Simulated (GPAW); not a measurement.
**A GW run on ZrSeS (P3m1) in GPAW, with inputs changed**

What do changed inputs do to GW on ZrSeS (P3m1)?

Method: LDA and many-body steps on it, plane waves, in GPAW 26.7.0.

## (1) The structure

The structure is trigonal, space group P3m1 (No. 156). The conventional cell has a = 3.750 Å, b = 3.750 Å, c = 6.235 Å, α = 90.00°, β = 90.00°, γ = 120.00°. Zr has 3 S at 2.57 Å and 3 Se at 2.70 Å nearest. Se has 3 Zr at 2.70 Å nearest. S has 3 Zr at 2.57 Å nearest. Farther neighbours and most contacts between anions are not listed.

As a file:

```cif
data_structure
_symmetry_space_group_name_H-M 'P3m1'
_symmetry_Int_Tables_number 156
_cell_length_a 3.7500
_cell_length_b 3.7500
_cell_length_c 6.2348
_cell_angle_alpha 90.000
_cell_angle_beta 90.000
_cell_angle_gamma 120.000
_cell_volume 75.93
loop_
_atom_site_label
_atom_site_type_symbol
_atom_site_symmetry_multiplicity
_atom_site_Wyckoff_symbol
_atom_site_fract_x
_atom_site_fract_y
_atom_site_fract_z
_atom_site_occupancy
Zr1 Zr 1 c 0.66667 0.33333 0.01251 1
Se1 Se 1 b 0.33333 0.66667 0.75338 1
S1 S 1 a 0.00000 0.00000 0.23411 1
```

The cell and positions are those that the Materials Project relaxed with its own functionals (PBE, PBE+U or r2SCAN), kept fixed.

## (2) Base

This step: GPAW 26.7.0; G0W0 on LDA, plane waves, PAW.

Now the one-shot GW correction: screening in the RPA, then the self-energy of the levels asked for.

The input, run.py:

```python
import json
import numpy as np
from gpaw.mpi import world
from gpaw.response.g0w0 import G0W0

gw = G0W0('full.gpw',
    filename='gw',
    kpts=[0, 3],
    bands=(10, 14),
    ecut=48,
    nbands=57,
    integrate_gamma='WS',
    ppa=True)
gw.calculate()
res = {mode: {k: v for k, v in r.items() if k != 'sigma_eskwn'}
       for mode, r in gw.all_results.items()}

if world.rank == 0:
    with open('result.json', 'w') as f:
        json.dump(res, f, default=lambda x: x.tolist())
```

Run with:

```
$ mpirun -n 4 gpaw python run.py
```

Numbers of over 12 decimals in the logs are rounded to 6 here.

Log:

```text
Using integrator: PointIntegrator
FrequencyGridDescriptor(from 0.000+0.000j to 0.000+27.211j eV, 2 points)
Nonperiodic BCs:  [False False False]
Using integrator: PointIntegrator
FrequencyGridDescriptor(from 0.000+0.000j to 0.000+27.211j eV, 2 points)
Nonperiodic BCs:  [False False False]
  ___  _ _ _
 |   || | | |
 | | || | | |
 |__ ||_____|
 |___|

BZ k-points: Symmetries present (total): 6

  [... matrices ...]
18 k-points: 3 x 3 x 2 Monkhorst-Pack grid + [0.000000,0.000000,1/4]
6 k-points in the irreducible part of the Brillouin zone
       k-points in crystal coordinates                weights
   0:     0.00000000    0.00000000    0.00000000          1/18
   1:     0.00000000    0.00000000    0.50000000          1/18
   2:     0.33333333    0.00000000    0.00000000          6/18
   3:     0.33333333    0.00000000    0.50000000          6/18
   4:     0.33333333    0.33333333    0.00000000          2/18
   5:     0.33333333    0.33333333    0.50000000          2/18

Distributing spins, k-points and bands (1 x 2 x 4) over 4 processes
Number of blocks: 1

Quasi particle states:
k-points (IBZ indices): [0, 3]
Band range: (10, 14)
  [... matrices ...]
Computational parameters:
Plane wave cut-off: 48 eV
Number of bands: 57
Coulomb cutoff: None
Broadening: 0.1 eV

fxc modes: GW
Kernel: RPA
Using Godby-Needs plasmon-pole approximation:
  Fitting energy: i*E0, E0 = 1.000 Hartree
Summing all q:

Calculating screened Coulomb potential
No Coulomb truncation
FrequencyGridDescriptor(from 0.000+0.000j to 0.000+27.211j eV, 2 points)
Removing empty qpoint cache files...

Calculating chi0 body with:
    Ground state adapter containing:
    Number of spins: 1
    Number of kpoints: 18
    Number of irreducible kpoints: 6
    Number of completely occupied states: 12
    Number of partially occupied states: 12
    Occupied states memory: 2.34375 M / cpu

    Linear response parametrization:
    q_c: [0.0, 0.0, 0.0]
    Number of frequency points: 2
    Planewave cutoff: 48.0
    Number of bands: 57
    Number of planewaves: 55
    Broadening (eta): 1e-06
    comm.size: 4
    kncomm.size: 4
    blockcomm.size: 1

    Memory estimate of potentially large arrays:
        chi0_wGG: 0.092316 M / cpu
Integrating chi0 body.

Symmetries of q_c:
    Direct symmetries (Uq -> q): 6
    Indirect symmetries (TUq -> q): 6
In total 12 allowed symmetries.

  [... matrices ...]
6 groups of equivalent kpoints. 66.666667% reduction.

Integral kind: response function
Integrating chi0 head and wings.

Symmetries of q_c:
    Direct symmetries (Uq -> q): 6
    Indirect symmetries (TUq -> q): 6
In total 12 allowed symmetries.

  [... matrices ...]
6 groups of equivalent kpoints. 66.666667% reduction.

Integral kind: response function wings

Calculating chi0 body with:
    Ground state adapter containing:
    Number of spins: 1
    Number of kpoints: 18
    Number of irreducible kpoints: 6
    Number of completely occupied states: 12
    Number of partially occupied states: 12
    Occupied states memory: 2.34375 M / cpu

[... the further q-points ...]

Results:
f:      Occupation numbers
eps:     KS-eigenvalues [eV]
vxc:     KS vxc [eV]
exx:     Exact exchange [eV]
sigma:   Self-energies [eV]
dsigma:  Self-energy derivatives
Z:       Renormalization factors
qp:      QP-energies [eV]

k-point 0 (0): (0.000, 0.000, 0.000)                GW
band       f     eps     vxc     exx   sigma  dsigma       Z      qp
                                                                   GW
  10   1.000   4.686 -16.036 -18.076   2.385  -0.271   0.786   4.958
  11   1.000   4.686 -16.036 -18.076   2.385  -0.271   0.786   4.958
  12   0.000   5.850 -16.215 -10.107  -4.254  -0.275   0.785   7.306
  13   0.000   5.850 -16.215 -10.107  -4.254  -0.275   0.785   7.306

k-point 1 (3): (0.333, 0.000, 0.500)                GW
band       f     eps     vxc     exx   sigma  dsigma       Z      qp
                                                                   GW
  10   1.000   3.654 -15.413 -17.555   2.401  -0.277   0.783   3.857
  11   1.000   3.673 -15.051 -17.372   2.532  -0.280   0.781   3.838
  12   0.000   5.454 -14.948  -9.617  -3.808  -0.269   0.788   6.654
  13   0.000   7.241 -17.512 -10.909  -4.578  -0.289   0.776   8.812
```

The job ended after 5.9 s (4 MPI ranks of Arm Neoverse V2, shared host; peak memory 1.1 GiB).

This step gave:

| Quantity | Value |
| --- | --- |
| G0W0 gap on the points computed | 1.696 eV |
| least direct G0W0 gap on the computed points | 2.348 eV |
| Z at the valence top | 0.7865 |
| Z at the conduction bottom | 0.7883 |
| starting gap on the mesh | 0.7674 eV |
| k of the valence top | 0, 0, 0 |
| k of the conduction bottom | 0.3333, 0, 0.5 |

The gap on the mesh goes from 0.77 eV to 1.70 eV, a correction of +0.93 eV.

## (3) Fit frequency of the plasmon pole

run.py: that of step 2 with these lines changed.

```diff
@@ -9,6 +9,7 @@
     bands=(10, 14),
-    ecut=48,
-    nbands=57,
+    ecut=64,
+    nbands=88,
     integrate_gamma='WS',
-    ppa=True)
+    ppa=True,
+    E0=50.0)
 gw.calculate()
```

Run with:

```
$ mpirun -n 4 gpaw python run.py
```

Log:

```text
Using integrator: PointIntegrator
FrequencyGridDescriptor(from 0.000+0.000j to 0.000+50.000j eV, 2 points)
Nonperiodic BCs:  [False False False]
Using integrator: PointIntegrator
FrequencyGridDescriptor(from 0.000+0.000j to 0.000+50.000j eV, 2 points)
Nonperiodic BCs:  [False False False]
  ___  _ _ _
 |   || | | |
 | | || | | |
 |__ ||_____|
 |___|

BZ k-points: Symmetries present (total): 6

  [... matrices ...]
18 k-points: 3 x 3 x 2 Monkhorst-Pack grid + [0.000000,0.000000,1/4]
6 k-points in the irreducible part of the Brillouin zone
       k-points in crystal coordinates                weights
   0:     0.00000000    0.00000000    0.00000000          1/18
   1:     0.00000000    0.00000000    0.50000000          1/18
   2:     0.33333333    0.00000000    0.00000000          6/18
   3:     0.33333333    0.00000000    0.50000000          6/18
   4:     0.33333333    0.33333333    0.00000000          2/18
   5:     0.33333333    0.33333333    0.50000000          2/18

Distributing spins, k-points and bands (1 x 2 x 4) over 4 processes
Number of blocks: 1

Quasi particle states:
k-points (IBZ indices): [0, 3]
Band range: (10, 14)
  [... matrices ...]
Computational parameters:
Plane wave cut-off: 64 eV
Number of bands: 88
Coulomb cutoff: None
Broadening: 0.1 eV

fxc modes: GW
Kernel: RPA
Using Godby-Needs plasmon-pole approximation:
  Fitting energy: i*E0, E0 = 1.837 Hartree
Summing all q:

Calculating screened Coulomb potential
No Coulomb truncation
FrequencyGridDescriptor(from 0.000+0.000j to 0.000+50.000j eV, 2 points)
Removing empty qpoint cache files...

Calculating chi0 body with:
    Ground state adapter containing:
    Number of spins: 1
    Number of kpoints: 18
    Number of irreducible kpoints: 6
    Number of completely occupied states: 12
[...]
q_c: [0.0, 0.0, 0.0]
    Number of frequency points: 2
    Planewave cutoff: 64.0
    Number of bands: 88
    Number of planewaves: 99
    Broadening (eta): 1e-06
    comm.size: 4
    kncomm.size: 4
    blockcomm.size: 1

    Memory estimate of potentially large arrays:
        chi0_wGG: 0.299103 M / cpu
Integrating chi0 body.

Symmetries of q_c:
    Direct symmetries (Uq -> q): 6
    Indirect symmetries (TUq -> q): 6
In total 12 allowed symmetries.

  [... matrices ...]
6 groups of equivalent kpoints. 66.666667% reduction.

Integral kind: response function
Integrating chi0 head and wings.

Symmetries of q_c:
    Direct symmetries (Uq -> q): 6
    Indirect symmetries (TUq -> q): 6
In total 12 allowed symmetries.

  [... matrices ...]
6 groups of equivalent kpoints. 66.666667% reduction.

Integral kind: response function wings

Calculating chi0 body with:
    Ground state adapter containing:
    Number of spins: 1
    Number of kpoints: 18
    Number of irreducible kpoints: 6
    Number of completely occupied states: 12
    Number of partially occupied states: 12
    Occupied states memory: 2.34375 M / cpu

[... the further q-points ...]

Results:
f:      Occupation numbers
eps:     KS-eigenvalues [eV]
vxc:     KS vxc [eV]
exx:     Exact exchange [eV]
sigma:   Self-energies [eV]
dsigma:  Self-energy derivatives
Z:       Renormalization factors
qp:      QP-energies [eV]

k-point 0 (0): (0.000, 0.000, 0.000)                GW
band       f     eps     vxc     exx   sigma  dsigma       Z      qp
                                                                   GW
  10   1.000   4.686 -16.036 -18.076   2.086  -0.262   0.792   4.723
  11   1.000   4.686 -16.036 -18.076   2.085  -0.262   0.792   4.722
  12   0.000   5.850 -16.215 -10.107  -4.559  -0.260   0.794   7.081
[...]
k-point 1 (3): (0.333, 0.000, 0.500)                GW
band       f     eps     vxc     exx   sigma  dsigma       Z      qp
                                                                   GW
[...]
12   0.000   5.454 -14.948  -9.617  -4.098  -0.255   0.797   6.437
  13   0.000   7.241 -17.512 -10.909  -4.884  -0.272   0.786   8.593
```

Elapsed: 7.3 s, on 4 MPI ranks; peak memory 1.2 GiB; 29 s of CPU time.

This step gave:

```
G0W0 gap on the points computed              : 1.714 eV
least direct G0W0 gap on the computed points : 2.358 eV
Z at the valence top                         : 0.7924
Z at the conduction bottom                   : 0.7971
starting gap on the mesh                     : 0.7674 eV
k of the valence top                         : 0, 0, 0
k of the conduction bottom                   : 0.3333, 0, 0.5
```

Against G0W0 in GPAW (3×3×2 mesh, 57 bands, screening to 48 eV, Godby-Needs plasmon pole), the gap moves by +0.018 eV.

## (4) Correction for sheets without truncation

run.py: that of step 3 with these lines changed.

```diff
@@ -11,5 +11,5 @@
     nbands=88,
-    integrate_gamma='WS',
+    integrate_gamma='sphere',
     ppa=True,
-    E0=50.0)
+    q0_correction=True)
 gw.calculate()
```

Run with:

```
$ mpirun -n 4 gpaw python run.py
```

Log:

```text
Using integrator: PointIntegrator
FrequencyGridDescriptor(from 0.000+0.000j to 0.000+27.211j eV, 2 points)
Nonperiodic BCs:  [False False False]
Using integrator: PointIntegrator
FrequencyGridDescriptor(from 0.000+0.000j to 0.000+27.211j eV, 2 points)
Nonperiodic BCs:  [False False False]

--- the script ended with ---
AssertionError
```

It took 12 s on 4 MPI ranks; peak memory 0.56 GiB.

The run stopped with an error after 12 s.

The fault put into this input: correction for sheets without truncation.

## (5) Side by side

Times are wall times on 4 MPI ranks of Arm Neoverse V2, shared host, good to a factor of about two.

```
                              run   mesh  bands  screening cutoff (eV)  DFT gap (eV)  gap on the mesh (eV)  direct (eV)   time
                             base  3×3×2     57                     48         0.767                 1.696        2.348  5.9 s
fit frequency of the plasmon pole  3×3×2     88                     64         0.767                 1.714        2.358  7.3 s
```

## (6) Results

```json
{
  "base": "1.696 eV",
  "fit frequency of the plasmon pole": "1.714 eV",
  "known limits": "not at the basis limit; no spin-orbit coupling; coarse k mesh"
}
```

**Reading.** Fit frequency of the plasmon pole: +0.018 eV against base (keys changed: ecut_chi, nbands and E0; the shift is their joint effect). Bands and cutoff are finite, so the gap is not at the basis limit. The miss can reach some tenths of an eV and take either sign; the mesh is an error of its own. These stock PAW sets were not made for GW; the filled d or f shell of Se lies in the frozen core, which bears on start and correction. In the G0W0 runs levels were corrected at 2 k points alone, so a gap called «on the mesh» is the least over those, and an edge elsewhere would be missed. A denser mesh or path gives a starting gap of 0.58 eV: the GW mesh misses a band edge, so its gaps are not the fundamental one. The 3×3×2 mesh is coarse for this cell, which bears on the long-range parts of exchange and screening. The many-body steps are scalar-relativistic: spin-orbit coupling is not in them.

[Paths, hosts, dates, memory and timing lines, banners, echoed tables and standing remarks are left out of the program output.]

[Logs are printed without paths, hosts, clocks, repeated set-up lines and the standing remarks that a program may print on its own settings, such as how far it seeks lower states.]

[Runs of the session that timed out or met a known fault of the program may be left out.]

[Hosts, paths, dates, database ids (printed as entryN), source tags and the programs' standing remarks are cut or masked in the printed files.]
